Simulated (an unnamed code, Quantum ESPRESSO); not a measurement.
## Optical response of a layer of SnSeS (model structure)

Aim: how much light one layer of SnSeS (model structure) absorbs, and at which energies. The structure is a model built here, which may or may not match a known phase. The cell is first relaxed with the unnamed code.

Main program and level: Quantum ESPRESSO 7.5; DFT, PBE, plane waves with norm-conserving potentials (PseudoDojo), scalar-relativistic, independent-particle optical response without local fields and without the non-local commutator.

Most raw output is cut from this account.

### 1. The structure

The cell holds 3 atoms: 1 Sn, 1 Se and 1 S. Its edges and angles: a = 3.317 Å, b = 3.317 Å, c = 29.354 Å, α = 90.0°, β = 90.0°, γ = 120.0°. All Ti replaced by Sn in a single layer of TiSeS. Vacuum lies along c. The height across the vacuum is the one that the program set for its solve, not the one typed.

### 2. Relaxation

Spectra hang on bond lengths, so the cell is first brought to its minimum.

This step: DFT, PBE, plane-wave PAW, default files, scalar-relativistic, relaxation (unnamed code).

input.yaml

```yaml
crystal:
  lattice:
    - [3.3170257316, 2.9e-09, 0.0]
    - [-1.6585128683, 2.8726285471, 0.0]
    - [0.0, 0.0, 18.92030911]
  atoms:
    - { symbol: Sn, position: [0.0, 0.0, 0.49346447] }
    - { symbol: Se, position: [0.6666666667, 0.3333333333, 0.57338539] }
    - { symbol: S, position: [0.3333333333, 0.6666666667, 0.42661461] }
  periodic: [true, true, false]
kpoints:
  mp_grid: { grid: [8, 8, 1] }
scf:
  occupations: { method: fermi_dirac, width: 0.05 }
hamiltonian:
  xc: pbe
output:
  forces: true
  stress: true
relax:
  f_tol: 0.02
  max_steps: 50
  cell: {}
```

On the command line:

```sh
dft run input.yaml --threads 4 --pin off --max-ram 8192MiB --backend cpu --events-out ev --progress --plain --runs-dir out
```

Elapsed: 16 s, on 4 threads of Arm Neoverse V1, shared host; peak memory 0.61 GiB.

With the open boundary the program solves in a cell lengthened to 29.4 Å along the normal; volumes below are of that cell.

The steps of the relaxation:

| step | energy less that of the first step (eV) | largest force component (eV/Å) | volume (Å³) |
| --- | --- | --- | --- |
| 1 | 0.0000 | 6.3894 | 279.70 |
| 2 | -1.8490 | 1.8447 | 290.81 |
| 3 | -2.5923 | 0.8149 | 319.73 |
| 4 | -2.8858 | 0.2144 | 349.00 |
| 5 | -2.9139 | 0.0423 | 360.40 |
| 6 | -2.9147 | 0.0049 | 363.15 |
| 7* | -2.9260 | 0.0113 | 363.15 |
| 8 | -2.9261 | 0.0050 | 364.17 |
| 9* | -2.9262 | 0.0050 | 364.17 |

Relaxation steps marked * repeat the geometry before them on a plane-wave basis chosen anew for their cell, so energy and pressure can jump there.

Forces are held to the 6 operations that the run works with; a distortion that breaks them can't arise in this run.

| cell as run | before | after | change |
| --- | --- | --- | --- |
| a (Å) | 3.317 | 3.785 | +14.1 % |
| b (Å) | 3.317 | 3.785 | +14.1 % |

The atoms that moved most (Å, along periodic axes as changes of fractional coordinates times the final cell, across vacuum about the mean position):

| atom | dx | dy | dz | length |
| --- | --- | --- | --- | --- |
| S3 | 0.000 | 0.000 | -0.163 | 0.163 |
| Se2 | 0.000 | 0.000 | 0.133 | 0.133 |
| Sn1 | 0.000 | 0.000 | 0.030 | 0.030 |

Final coordinates:

```
Sn Se S
1.0
     3.78489    0.00000    0.00000
    -1.89245    3.27781    0.00000
     0.00000    0.00000   29.35390
Sn Se S
1 1 1
Direct
  0.00000 0.00000 0.31909
  0.66667 0.33333 0.37411
  0.33333 0.66667 0.26942
```

The relaxation ends with a largest force component of 0.0050 eV/Å.

### 3. Ground state

First the ground state: is it a metal or has it a gap?

This step: DFT, PBE, plane waves with norm-conserving potentials (PseudoDojo), scalar-relativistic, ground state (Quantum ESPRESSO 7.5).

The cell differs from the one that the last finished run ended in (c 29.354 → 18.920 Å).

scf.in

```
&control
  calculation = 'scf'
  prefix = 'x'
  outdir = './tmp'
  pseudo_dir = './'
  verbosity = 'high'
/
&system
  ibrav = 0
  nat = 3
  ntyp = 3
  ecutwfc = 70
  occupations = 'smearing'
  smearing = 'fd'
  degauss = 0.003675
  nbnd = 22
/
&electrons
  conv_thr = 1e-09
  electron_maxstep = 100
/
ATOMIC_SPECIES
  Sn 1.0 Sn.upf
  Se 1.0 Se.upf
  S 1.0 S.upf
CELL_PARAMETERS angstrom
  3.784892795204 0.000000003267 0.000000000000
  -1.892446400431 3.277813309614 0.000000000000
  0.000000000000 0.000000000000 18.920309110000
ATOMIC_POSITIONS crystal
  Sn 1.000000000000 0.000000000000 0.495857051600
  Se 0.666666666667 0.333333333333 0.581205926900
  S 0.333333333333 0.666666666667 0.418794073100
K_POINTS automatic
  7 7 1 0 0 0
```

On the command line:

```sh
mpirun -n 4 pw.x -nk 4 -in scf.in
```

Numbers from this step:

| Quantity | Value |
| --- | --- |
| total energy | -422.2 Ry |
| gap on the k-mesh | 1.053 eV |
| direct gap on the mesh | 1.433 eV |

There is a gap, 1.05 eV on this mesh (points off the mesh can give less), so no carriers' term is needed.

### 4. Ground state with the final occupations

The ground state once more, with the occupations that the first run showed to fit.

Changes to scf.in since step 3:

```diff
@@ -12,6 +12,3 @@
   ecutwfc = 70
-  occupations = 'smearing'
-  smearing = 'fd'
-  degauss = 0.003675
-  nbnd = 22
+  occupations = 'fixed'
 /
```

On the command line:

```sh
mpirun -n 4 pw.x -nk 4 -in scf.in
```

### 5. Bands on the whole mesh, 17×17×1

At the fixed density, many empty bands are solved on the mesh of the response, since the spectrum sums over them.

This step: DFT, PBE, plane waves with norm-conserving potentials (PseudoDojo), scalar-relativistic, bands at fixed density (Quantum ESPRESSO 7.5).

nscf.in, as its differences from scf.in of step 4:

```diff
@@ -1,3 +1,3 @@
 &control
-  calculation = 'scf'
+  calculation = 'nscf'
   prefix = 'x'
@@ -5,3 +5,2 @@
   pseudo_dir = './'
-  verbosity = 'high'
 /
@@ -13,2 +12,5 @@
   occupations = 'fixed'
+  nbnd = 51
+  nosym = .true.
+  noinv = .true.
 /
@@ -17,2 +19,3 @@
   electron_maxstep = 100
+  diago_full_acc = .true.
 /
@@ -31,2 +34,2 @@
 K_POINTS automatic
-  7 7 1 0 0 0
+  17 17 1 0 0 0
```

On the command line:

```sh
mpirun -n 4 pw.x -nk 4 -in nscf.in
```

### 6. Dielectric function

With the density converged, the vertical transitions are summed over the zone.

This step: DFT, PBE, plane waves with norm-conserving potentials (PseudoDojo), scalar-relativistic, independent-particle optical response without local fields and without the non-local commutator (Quantum ESPRESSO 7.5).

epsilon.in

```
&inputpp
  prefix = 'x'
  outdir = './tmp'
  calculation = 'eps'
/
&energy_grid
  smeartype = 'gauss'
  intersmear = 0.2
  wmin = 0.0
  wmax = 15
  nw = 500
/
```

On the command line:

```sh
mpirun -n 4 epsilon.x -nk 4 -in epsilon.in
```

This step gave:

```
static polarisability along x : 4.077 Å
strongest absorbance peak     : 4.911 eV
peak absorbance               : 18.54 %
```

The absorbance of the free sheet, E ∥ x or y has structure finer than the step of the table below, so its rows give means over 0.5 eV, whole bins alone (the curve runs from 0 to 15 eV). Peaks (eV: height): 3.67: 16.5, 4.90: 18.5, 6.37: 14.8, 8.63: 12.8.

Values under the direct gap are tails of Lorentzian lines. Table of absorbance of the free sheet, E ∥ x or y by photon energy; means over each step:

| photon energy (eV) | absorbance of the free sheet, E ∥ x or y (%) |
| --- | --- |
| 0.5 | 0.0125 |
| 1.0 | 0.0757 |
| 1.5 | 0.654 |
| 2.0 | 1.70 |
| 2.5 | 2.97 |
| 3.0 | 5.20 |
| 3.5 | 13.0 |
| 4.0 | 12.0 |
| 4.5 | 15.0 |
| 5.0 | 15.2 |
| 5.5 | 12.7 |
| 6.0 | 13.1 |
| 6.5 | 13.5 |
| 7.0 | 7.83 |
| 7.5 | 5.90 |
| 8.0 | 6.21 |
| 8.5 | 10.4 |
| 9.0 | 9.78 |
| 9.5 | 7.17 |
| 10.0 | 6.64 |
| 10.5 | 4.96 |
| 11.0 | 5.54 |
| 11.5 | 5.40 |
| 12.0 | 5.10 |
| 12.5 | 4.99 |
| 13.0 | 4.42 |
| 13.5 | 4.24 |
| 14.0 | 3.52 |
| 14.5 | 3.21 |

The Im polarisability per area, E ∥ x or y has structure finer than the step of the table below, so its rows give means over 0.5 eV, whole bins alone (the curve runs from 0 to 15 eV). Peaks (eV: height): 3.64: 8.60, 4.90: 7.37, 8.63: 2.69.

Values under the direct gap are tails of Lorentzian lines. The Im polarisability per area, E ∥ x or y by photon energy; means over each step:

| photon energy (eV) | Im polarisability per area, E ∥ x or y (Å) |
| --- | --- |
| 0.5 | 0.0357 |
| 1.0 | 0.113 |
| 1.5 | 0.664 |
| 2.0 | 1.35 |
| 2.5 | 1.91 |
| 3.0 | 2.88 |
| 3.5 | 6.77 |
| 4.0 | 5.40 |
| 4.5 | 6.20 |
| 5.0 | 5.74 |
| 5.5 | 4.18 |
| 6.0 | 3.96 |
| 6.5 | 3.83 |
| 7.0 | 1.93 |
| 7.5 | 1.32 |
| 8.0 | 1.30 |
| 8.5 | 2.16 |
| 9.0 | 1.90 |
| 9.5 | 1.28 |
| 10.0 | 1.12 |
| 10.5 | 0.782 |
| 11.0 | 0.838 |
| 11.5 | 0.781 |
| 12.0 | 0.706 |
| 12.5 | 0.661 |
| 13.0 | 0.560 |
| 13.5 | 0.516 |
| 14.0 | 0.411 |
| 14.5 | 0.360 |

The Re polarisability per area, E ∥ x or y by photon energy:

photon energy (eV), Re polarisability per area, E ∥ x or y (Å) and a bar from the least value:
```
      0.0       4.08 #######################
      0.5       4.16 #######################
      1.0       4.46 ########################
      1.5       5.07 ##########################
      2.0       5.11 ##########################
      2.5       5.58 ############################
      3.0       5.79 #############################
      3.5       6.12 ##############################
      4.0       1.18 ############
      4.5       2.40 #################
      5.0      -1.93 #
      5.5      -0.71 ######
      6.0      -0.69 ######
      6.5      -2.08 #
      7.0      -2.25 
      7.5      -1.47 ###
      8.0      -0.62 ######
      8.5      -0.12 ########
      9.0      -1.53 ###
      9.5      -1.42 ###
     10.0      -1.35 ###
     10.5      -1.03 ####
     11.0      -0.88 #####
     11.5      -0.86 #####
     12.0      -1.00 ####
     12.5      -0.84 #####
     13.0      -0.87 #####
     13.5      -0.81 #####
     14.0      -0.82 #####
     14.5      -0.75 #####
     15.0      -0.70 ######
```

### 7. What came out

```json
{
  "static polarisability along x": "4.08 Å",
  "strongest absorbance peak": "4.91 eV",
  "peak absorbance": "18.5 %"
}
```

**Reading.** At this level (PBE, independent particles) the SnSeS sheet has a static in-plane polarisability of 4.08 Å and absorbs 1.9 % of green light at normal incidence. In the base run the highest peak of the absorbance is 18.5 % of normally incident light, at 4.91 eV (E ∥ x, up to 15 eV). Excitons and phonon-assisted transitions are missing, and so are local fields; PBE gaps are as a rule too small, which pulls the onset down and the polarisability up. Spin-orbit coupling is left out although heavy atoms are present. epsilon.x leaves out the commutator of the non-local potential, so its intensities are off, as a rule too high. The sum runs over mesh points, so small or evenly spaced maxima can still be ripples of the mesh. In the base run the cell is 18.9 Å high, and the in-plane polarisability is (ε − 1) times that height over 4π; a run in another cell uses its own height. The mesh misses the corner K of the hexagonal zone, so gaps read from it can be too wide where band edges lie there.

[Machine, clock, banner and «Message from routine» lines are left out of the logs.]

[Logs are printed without paths, hosts, clocks, repeated set-up lines and the standing remarks that a program may print on its own settings, such as how far it seeks lower states.]

[Hosts, paths, dates, database ids (printed as entryN), source tags and the programs' standing remarks are cut or masked in the printed files.]
